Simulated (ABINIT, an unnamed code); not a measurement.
# A GW chain in ABINIT: AlGaN2 (P3m1), part 3 of 3

How does a plane-wave GW calculation on AlGaN2 (P3m1) run from the first input to the gap?

ABINIT 10.8.3.22 (patched build); LDA and many-body steps on it, plane waves. Known limits of the many-body steps: not at the basis limit; exchange with frozen shells missing; no spin-orbit coupling; coarse k mesh.

So far. Step 3 (Bands along the symmetry lines): The gap is 2.921 eV, as in the run before at this level. Step 4 (Empty states on the mesh, 3×3×2 mesh, 91 bands): On this mesh the gap is 2.921 eV.

## Step 5: Screening, 3×3×2 mesh, 83 bands, screening to 176.9 eV

The RPA dielectric matrix is built and inverted for each q.

This step: RPA screening on LDA, plane waves, norm-conserving pseudopotentials.

run.abi reads:

```
acell 3*1.0 Angstrom
rprim 
  3.145282644058 -0.000000000015 0.000000000000
  -1.572641322016 2.723894671844 0.000000000000
  0.000000000000 0.000000000000 5.096893730000
ntypat 3
znucl 13 31 7
natom 4
typat 1 2 3 3
xred 
  0.000000000000 0.000000000000 0.999263770000
  0.666666666667 0.333333333333 0.497174210000
  0.666666666667 0.333333333333 0.111803640000
  0.000000000000 0.000000000000 0.628158390000
pp_dirpath "pseudos"
pseudos "Al.upf, Ga.upf, N.upf"
ecut 36
ngkpt 3 3 2
nshiftk 1
shiftk 0 0 0
kptopt 1
chksymbreak 0
istwfk *1
occopt 1
irdwfk 1
optdriver 3
nband 83
ecuteps 6.5
inclvkb 2
awtr 1
symchi 1
indata_prefix "in"
outdata_prefix "out"
tmpdata_prefix "tmp"
```

Started as:

```sh
$ abinit run.abi > log
```

Numbers of over 12 decimals in the logs are rounded to 6 here.

What it wrote:

```text
.Version 10.8.3.22 of ABINIT. v10.8.2 released Aug 2026.

 Symmetries : space group P3 m 1 (#156); Bravais hP (primitive hexag.)
[... echo of the input left out ...]
== DATASET  1 ==================================================================
-   mpi_nproc: 1, omp_nthreads: -1 (-1 if OMP is not activated)

--- !DatasetInfo
iteration_state: {dtset: 1, }
dimensions: {natom: 4, nkpt: 6, mband: 83, nsppol: 1, nspinor: 1, nspden: 1, mpw: 3066, }
cutoff_energies: {ecut:  36.0, pawecutdg:  -1.0, }
electrons: {nelect:   2.60000000E+01, charge:   0.00000000E+00, occopt:   1.00000000E+00, tsmear:   1.00000000E-02, }

 SCREENING: Calculation of the susceptibility and dielectric matrices

 Based on a program developped by R.W. Godby, V. Olevano, G. Onida, and L. Reining.
 Incorporated in ABINIT by V. Olevano, G.-M. Rignanese, and M. Torrent.
.Using double precision arithmetic ; gwpc =  8

[... cell and pseudopotentials left out ...]
--------------------------------------------------------------------------------

 ==== K-mesh for the wavefunctions ====
 Number of points in the irreducible wedge :     6
[... list of points left out ...]
 Together with  6 symmetry operations and time-reversal symmetry
 yields    18 points in the full Brillouin Zone.

 ==== Q-mesh for the screening function ====
 Number of points in the irreducible wedge :     6
[... list of points left out ...]
 Together with  6 symmetry operations and time-reversal symmetry
 yields    18 points in the full Brillouin Zone.

 setmesh: FFT mesh size selected  =    20x   20x   40
          total number of points  =        16000

 vcoul_init : cutoff-mode = AUXILIARY_FUNCTION
 q-points for optical limit:   1
     1)      0.000010    0.000020    0.000030

- screening: taking advantage of time-reversal symmetry
- Maximum band index for partially occupied states nbvw = 13
- Remaining bands to be divided among processors   nbcw = 70
- Number of bands treated by each node ~70

 Number of electrons calculated from density =   26.0000; Expected =   26.0000
 average of density, n =  0.088231
 r_s =    1.3935
 omega_plasma =   28.6527 [eV]

 calculating chi0 at frequencies [eV] :
  1    0.000000E+00    0.000000E+00
  2    0.000000E+00    2.865274E+01

--------------------------------------------------------------------------------
  q-point number  1        q = ( 0.000000, 0.000000, 0.000000) [r.l.u.]
--------------------------------------------------------------------------------
[... chi0 elements left out ...]
 For q-point:  0.000010 0.000020 0.000030
  dielectric constant =   6.5811
  dielectric constant without local fields =   7.1677

  Average fulfillment of the sum rule on Im[epsilon] for q-point    1 :     58.27  [%]
[... wings left out ...]
  q-point number  2        q = ( 0.333333, 0.000000, 0.000000) [r.l.u.]
--------------------------------------------------------------------------------
[... chi0 elements left out ...]
  Average fulfillment of the sum rule on Im[epsilon] for q-point    2 :     64.54  [%]

 [... 4 further q-points ...]
```

This step gave:

```yaml
eps_infinity_with_local_fields_on_this_mesh_along_the_program_s_q_direction: 6.581
the_same_without_local_fields: 7.168
plasma_frequency: 28.65 eV
plane_waves_in_the_screening_matrix: 245
```

Local fields lower ε∞ by 8 %. On a Γ-centred mesh this coarse the value itself is usually too large, while a short band sum pulls it down.

## Step 6: Self-energy, 3×3×2 mesh, 83 bands, screening to 176.9 eV

The self-energy is evaluated for the states that the input lists, and the levels follow from it, in one-shot runs by the linearised quasiparticle equation.

This step: G0W0 on LDA, plane waves, norm-conserving pseudopotentials.

Edit run.abi of step 5 so:

```diff
@@ -25,8 +25,15 @@
 irdwfk 1
-optdriver 3
+optdriver 4
 nband 83
+gwcalctyp 0
+ecutsigx 36
+symsigma 1
+nkptgw 1
+kptgw 
+  0.0000000000 0.0000000000 0.0000000000
+bdgw 
+  12 15
 ecuteps 6.5
-inclvkb 2
-awtr 1
-symchi 1
+irdscr 1
+ppmodel 1
 indata_prefix "in"
```

Started as:

```sh
$ abinit run.abi > log
```

What it wrote:

```text
.Version 10.8.3.22 of ABINIT. v10.8.2 released Aug 2026.

 Symmetries : space group P3 m 1 (#156); Bravais hP (primitive hexag.)
[... echo of the input left out ...]
== DATASET  1 ==================================================================
-   mpi_nproc: 1, omp_nthreads: -1 (-1 if OMP is not activated)

--- !DatasetInfo
iteration_state: {dtset: 1, }
dimensions: {natom: 4, nkpt: 6, mband: 83, nsppol: 1, nspinor: 1, nspden: 1, mpw: 3066, }
cutoff_energies: {ecut:  36.0, pawecutdg:  -1.0, }
electrons: {nelect:   2.60000000E+01, charge:   0.00000000E+00, occopt:   1.00000000E+00, tsmear:   1.00000000E-02, }

 SIGMA: Calculation of the GW corrections

 Based on a program developped by R.W. Godby, V. Olevano, G. Onida, and L. Reining.
 Incorporated in ABINIT by V. Olevano, G.-M. Rignanese, and M. Torrent.
.Using double precision arithmetic ; gwpc =  8

[... cell and pseudopotentials left out ...]
--------------------------------------------------------------------------------

 ==== K-mesh for the wavefunctions ====
 Number of points in the irreducible wedge :     6
[... list of points left out ...]
 Together with  6 symmetry operations and time-reversal symmetry
 yields    18 points in the full Brillouin Zone.

 ==== Q-mesh for screening function ====
 Number of points in the irreducible wedge :     6
[... list of points left out ...]
 Together with  6 symmetry operations and time-reversal symmetry
 yields    18 points in the full Brillouin Zone.

 vcoul_init : cutoff-mode = AUXILIARY_FUNCTION
 q-points for optical limit:   1
     1)      0.000010    0.000020    0.000030
 setmesh: FFT mesh size selected  =    27x   27x   54
          total number of points  =        39366

 Number of electrons calculated from density =   26.0000; Expected =   26.0000
 average of density, n =  0.088231
 r_s =    1.3935
 omega_plasma =   28.6527 [eV]

 === KS Band Gaps ===
  >>>> For spin  1
   Minimum direct gap =   2.9210 [eV], located at k-point      :   0.0000  0.0000  0.0000
   Fundamental gap    =   2.9210 [eV], Top of valence bands at :   0.0000  0.0000  0.0000
                                       Bottom of conduction at :   0.0000  0.0000  0.0000
 SIGMA fundamental parameters:
 PLASMON POLE MODEL  1
 number of plane-waves for SigmaX                 3027
 number of plane-waves for SigmaC and W            245
 number of plane-waves for wavefunctions          3027
 number of bands                                    83
 number of independent spin polarizations            1
 number of spinorial components                      1
 number of k-points in IBZ                           6
 number of q-points in IBZ                           6
 number of symmetry operations                       6
 number of k-points in BZ                           18
 number of q-points in BZ                           18
 number of frequencies for dSigma/dE                 9
 frequency step for dSigma/dE [eV]                0.25
 number of omega for Sigma on real axis              0
 max omega for Sigma on real axis  [eV]           0.00
 zcut for avoiding poles [eV]                     0.10

 EPSILON^-1 parameters (SCR file):
 dimension of the eps^-1 matrix on file            245
 dimension of the eps^-1 matrix used               245
 number of plane-waves for wavefunctions          3027
 number of bands                                    83
 number of q-points in IBZ                           6
 number of frequencies                               2
 number of real frequencies                          1
 number of imag frequencies                          1

 matrix elements of self-energy operator (all in [eV])

 Perturbative Calculation

--- !SelfEnergy_ee
iteration_state: {dtset: 1, }
kpoint     : [   0.000,    0.000,    0.000, ]
spin       : 1
KS_gap     :    2.921
QP_gap     :    3.803
Delta_QP_KS:    0.882
data: !SigmaeeData |
     Band     E0 <VxcDFT>   SigX SigC(E0)      Z dSigC/dE  Sig(E)    E-E0       E
       12   5.381 -17.816 -21.198   3.423   0.793  -0.261 -17.783   0.033   5.414
       13   5.381 -17.816 -21.198   3.423   0.793  -0.261 -17.783   0.033   5.414
       14   8.302 -13.907  -9.027  -3.756   0.815  -0.227 -12.992   0.915   9.217
       15  10.864 -12.213  -6.717  -4.298   0.827  -0.210 -11.223   0.990  11.854

== END DATASET(S) ==============================================================
================================================================================

 -outvars: echo values of variables after computation  --------
           etotal      0.0000000000E+00
            nband          83
             nkpt           6
          spgroup         156
 [... the other variables as echoed above ...]

 Calculation completed.
```

Numbers from this step:

- G0W0 gap on the points computed: 3.803 eV
- starting gap on the mesh: 2.921 eV
- k of the valence top: 0, 0, 0
- k of the conduction bottom: 0, 0, 0
- Z at the valence top: 0.793
- Z at the conduction bottom: 0.815
- least direct G0W0 gap on the computed points: 3.803 eV

The gap on the mesh goes from 2.92 eV to 3.80 eV, a correction of +0.88 eV.

Limits: finite bands, cutoff and mesh; exchange with frozen shells missing; no spin-orbit coupling; coarse k mesh. v1 is the top filled band, c1 the lowest empty one. Levels before and after the correction, in eV, zero at the valence-band top of each column:

|  | conduction bottom | valence top |
| --- | --- | --- |
| Kohn-Sham | 2.92 | 0.00 |
| G0W0 | 3.80 | 0.00 |

|  | level | energy (eV) |
| --- | --- | --- |
| Kohn-Sham | Γ v2-v1 | 0.000 |
| Kohn-Sham | Γ c1 | 2.921 |
| Kohn-Sham | Γ c2 | 5.483 |
| G0W0 | Γ v2-v1 | 0.000 |
| G0W0 | Γ c1 | 3.803 |
| G0W0 | Γ c2 | 6.440 |

## Step 8: Results

* LDA gap: 2.92 eV, direct
* G0W0 gap on the mesh: 3.80 eV
* GW settings: 3×3×2 mesh, 83 bands, screening to 176.9 eV, Godby-Needs plasmon pole
* known limits: not at the basis limit; exchange with frozen shells missing; no spin-orbit coupling; coarse k mesh

In words: G0W0 moves the gap on the mesh from 2.92 eV to 3.80 eV (+0.88 eV), with Z of 0.79 and 0.81 at the edges. Local fields lower the RPA ε∞ on this mesh from 7.17 to 6.58; a Γ-centred mesh this coarse tends to raise both, most where the direct gap is narrow, while a short band sum lowers them. Only 1 of the mesh's irreducible points was corrected, so a valley elsewhere could overtake. The dearest step here is «bands along the symmetry lines». Bands and cutoff are finite, so the gap is not at the basis limit. The miss can reach some tenths of an eV and take either sign; the mesh is an error of its own. In the G0W0 run levels were corrected at 1 k point alone, so a gap called «on the mesh» is the least over those, and an edge elsewhere would be missed. The 3×3×2 mesh is coarse for this cell, which bears on the long-range parts of exchange and screening. The norm-conserving file of at least one element keeps a d shell over frozen s and p shells of the same row. Exchange with those shells is missing from the self-energy, an error of 0.3 to 0.9 eV in cases checked, whose sign depends on which edge lies on those atoms. The many-body steps are scalar-relativistic: spin-orbit coupling is not in them.

[Paths, hosts, dates, memory and timing lines, banners, echoed tables and standing remarks are left out of the program output.]

[Logs are printed without paths, hosts, clocks, repeated set-up lines and the standing remarks that a program may print on its own settings, such as how far it seeks lower states.]

[Runs of the session that timed out or met a known fault of the program may be left out.]

[Hosts, paths, dates, database ids (printed as entryN), source tags and the programs' standing remarks are cut or masked in the printed files.]

[G0W0 gaps are taken among the corrected bands and points alone; a level outside them can change the order at an edge.]

[Where the unnamed code stands beside ABINIT at settings called matched, ABINIT's density can come from a denser mesh and the files from another edition; pairs whose starting gaps differed by over 0.03 eV were left out, so agreement reads better than it is.]
